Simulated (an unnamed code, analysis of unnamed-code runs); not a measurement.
# Hyperfine coupling of Mn2+ on a Ca site in CaF2 (PBE), part 2 of 2

Subject: Mn2+ on a Ca site in CaF2. Wanted: its hyperfine coupling, in one set-up (PBE, 96-site cell, measured lattice, 420 eV, k: the single point 1/4 1/4 1/4 then 2x2x2 shifted 0.5 0.5 0.5). The model is a cell of 96 host atoms with 1 Ca taken out and 1 Mn put in. The isotropic coupling follows from the spin density at the nucleus, the nuclear g-factor and the total spin. The measured lattice removes the functional's error in the volume.

unnamed code; PBE, 96-site cell, measured lattice, 420 eV, k: the single point 1/4 1/4 1/4 then 2x2x2 shifted 0.5 0.5 0.5.

So far: The starting structure; Relaxation, charge 0.

## Step 2: Relaxation, charge 0 (continued)

Level of this step: plane-wave PAW DFT, PBE; relaxation of all atoms of a defect supercell (unnamed code).

The steps of the relaxation:

```
step  energy less that of the first step (eV)  largest force component (eV/Å)
   1                                   0.0000                          0.2407
   2                                  -0.1039                          0.0297
   3                                  -0.1082                          0.0149
```

The run keeps the 12 symmetry operations that it works with, so distortions that break them were not tested.

The atoms that moved most (Å):

```csv
atom,dx,dy,dz,length
F12,0.036,0.036,0.036,0.062
F89,-0.036,-0.036,-0.036,0.062
F31,0.036,-0.036,0.036,0.062
F20,0.036,0.036,-0.036,0.062
F54,-0.036,0.036,0.036,0.062
F47,0.036,-0.036,-0.036,0.062
F70,-0.036,0.036,-0.036,0.062
F81,-0.036,-0.036,0.036,0.062
```

Neighbours of Mn85 at the end:

```
atom  distance (Å)
 F12         2.303
 F89         2.303
 F20         2.303
 F31         2.303
 F54         2.303
 F47         2.303
 F70         2.303
 F81         2.303
```

Numbers from this step:

- free energy: -112150.6759 eV
- total moment: 5 μB
- integral of the absolute spin density: 5.021 μB
- spin contamination: 0.003919

The relaxation ends 1.1 meV an atom lower, with a largest force component of 0.015 eV/Å.

## Step 3: Contact spin densities

The relaxed structure is kept, and the final numbers are taken at the final level and k-points.

This step: plane-wave PAW DFT, PBE; single point of a defect supercell.

Input file point/input.yaml:

```yaml
crystal:
  lattice:
    - [10.924, 0.0, 0.0]
    - [0.0, 10.924, 0.0]
    - [0.0, 0.0, 10.924]
  atoms:
    - { symbol: Ca, position: [0.0, 0.0, 0.0] }
    - { symbol: Ca, position: [-4.9e-08, 0.250098445, 0.250098445] }
[... 9 atom lines left out ...]
    - { symbol: F, position: [0.378274557, 0.378274557, 0.378274557] }
[... 7 atom lines left out ...]
    - { symbol: F, position: [0.378273788, 0.378273788, 0.621726093] }
[... 10 atom lines left out ...]
    - { symbol: F, position: [0.378273788, 0.621726093, 0.378273788] }
[... 7 atom lines left out ...]
    - { symbol: Ca, position: [0.25109836, 0.5, 0.74890164] }
    - { symbol: Ca, position: [0.25109836, 0.74890164, 0.5] }
[... 6 atom lines left out ...]
    - { symbol: F, position: [0.378273907, 0.621726212, 0.621726212] }
[... 6 atom lines left out ...]
    - { symbol: F, position: [0.621726093, 0.378273788, 0.378273788] }
[... 15 atom lines left out ...]
    - { symbol: F, position: [0.621726212, 0.378273907, 0.621726212] }
[... 3 atom lines left out ...]
    - { symbol: Ca, position: [0.5, 0.74890164, 0.25109836] }
[... 6 atom lines left out ...]
    - { symbol: F, position: [0.621726212, 0.621726212, 0.378273907] }
[... 3 atom lines left out ...]
    - { symbol: Mn, position: [0.5, 0.5, 0.5], spin: 5.0 }
[... 3 atom lines left out ...]
    - { symbol: F, position: [0.621725443, 0.621725443, 0.621725443] }
[... 6 atom lines left out ...]
    - { symbol: F, position: [0.874993209, 0.874993209, 0.874993209] }
basis:
  ecutwfc: 420
  xc_grid: 2
hamiltonian:
  xc: pbe
kpoints:
  mp_grid: { grid: [2, 2, 2], shift: [0.5, 0.5, 0.5] }
magnetization:
  spin_polarized: true
  initial_magnetization: 5
  spin_locking: { lock_magnetization: hard }
scf:
  occupations: { method: fermi_dirac, width: 0.01 }
  max_iter: 120
output:
  forces: true
  efg: {}
  eigenvalues: true
checkpoint:
  read: "../relax.run"
```

Started as:

```sh
dft run input.yaml --threads 2 --pin off --max-ram 4710MiB --backend cpu --events-out ev --progress --plain --runs-dir out
```

Numbers of over 12 decimals in the logs are rounded to 6 here.

Log:

```text
[...]
Warning: the atoms were moved onto the symmetric positions of the space group found under crystal.symmetry.tolerance 1.0e-5 (fractional; [...]
[...]
Crystal: 96 atoms, lattice volume = 1303.602 Å³
Basis set: ecut = 420 eV, 25533 PW (Γ), exchange–correlation on 150×150×150 points (8 copies of the dense FFT grid, shifted against one another)
Bands: 485, of which v1, the nominal top of the filled ones, is band 387 counted from 1 (386 counted from 0)
Symmetry: 48 space group operations
[...]
k-points: 1 of 8
[...]
Starting moments: Σ|m| = 5 μB on 1 of 96 sites; this step starts from the density that it was given
[...]
iter 1 solved again at ethr=8.10e-12 eV; its pass at ethr=3.10e-3 eV (dr2=6.26e-8 eV) is discarded
[...]
atom  47  F  V_zz =    +2.139091   η = 0.0000   by run symmetry: allowed
[...]
atom  54  F  V_zz =    +2.139091   η = 0.0000   by run symmetry: allowed
[...]
atom  70  F  V_zz =    +2.139091   η = 0.0000   by run symmetry: allowed
[...]
atom  81  F  V_zz =    +2.139091   η = 0.0000   by run symmetry: allowed
[...]
atom  85  Mn V_zz =    +0.000000   η = 0.0000   by run symmetry: forbidden
[...]
atom  89  F  V_zz =    +2.139091   η = 0.0000   by run symmetry: allowed
[...]
--- Band table (eV) ---
[...]
[key lines of the parts left out:]
SCF converged after 2 iterations
Magnetization: 5.0000 μB (389.0000 up, 384.0000 down)
Free energy (F): -112150.675926 eV
Fermi energy:    7.513868 (↑ 8.222069, ↓ 6.278478) eV
```

Wall time 46 s (2 threads of Arm Neoverse V2, shared host); peak memory 3.2 GiB; 89 s of CPU time.

Read from the output:

```
free energy                           : -112150.6759 eV
total moment                          : 5 μB
integral of the absolute spin density : 5.021 μB
spin contamination                    : 0.003919
```

The largest moments in the atoms' spheres: Mn85 4.38, F89 0.02, F31 0.02, F47 0.02, F81 0.02, F12 0.02 μB.

Isotropic hyperfine couplings from the contact spin densities (Fermi contact term with core polarisation, no dipolar part), the largest:

| atom | isotope | distance from the centre (Å) | contact spin density (e/Å³) | A (MHz) |
| --- | --- | --- | --- | --- |
| Mn85 | 55Mn | 0.00 | -5.28 | -172.8 |
| F12 | 19F | 2.30 | 0.277 | 34.6 |
| F20 | 19F | 2.30 | 0.277 | 34.6 |
| F31 | 19F | 2.30 | 0.277 | 34.6 |
| F47 | 19F | 2.30 | 0.277 | 34.6 |
| F54 | 19F | 2.30 | 0.277 | 34.6 |
| F70 | 19F | 2.30 | 0.277 | 34.6 |
| F81 | 19F | 2.30 | 0.277 | 34.6 |
| F89 | 19F | 2.30 | 0.277 | 34.6 |
| F6 | 19F | 4.52 | 0.00107 | 0.1 |

## Step 4: Outcome

| Quantity | Value |
| --- | --- |
| 55Mn, isotropic | -172.8 MHz |
| integral of the absolute spin density | 5.02 μB |
| time of the whole chain | 4.9 min on 2 threads |

In words: 55Mn, isotropic: computed -172.8 MHz, measured -293.2 MHz; 120.4 MHz (41 %) smaller in size than the measurement. Only the isotropic (Fermi contact) part is computed, with core polarisation; no vibrational averaging.

[Logs are printed without paths, hosts, clocks, repeated set-up lines and the standing remarks that a program may print on its own settings, such as how far it seeks lower states.]

[Hosts, paths, dates, database ids (printed as entryN), source tags and the programs' standing remarks are cut or masked in the printed files.]

[For some hosts the program warned that the k-mesh of the response run may be too coarse for force constants and the static dielectric constant; such warnings are not shown here.]
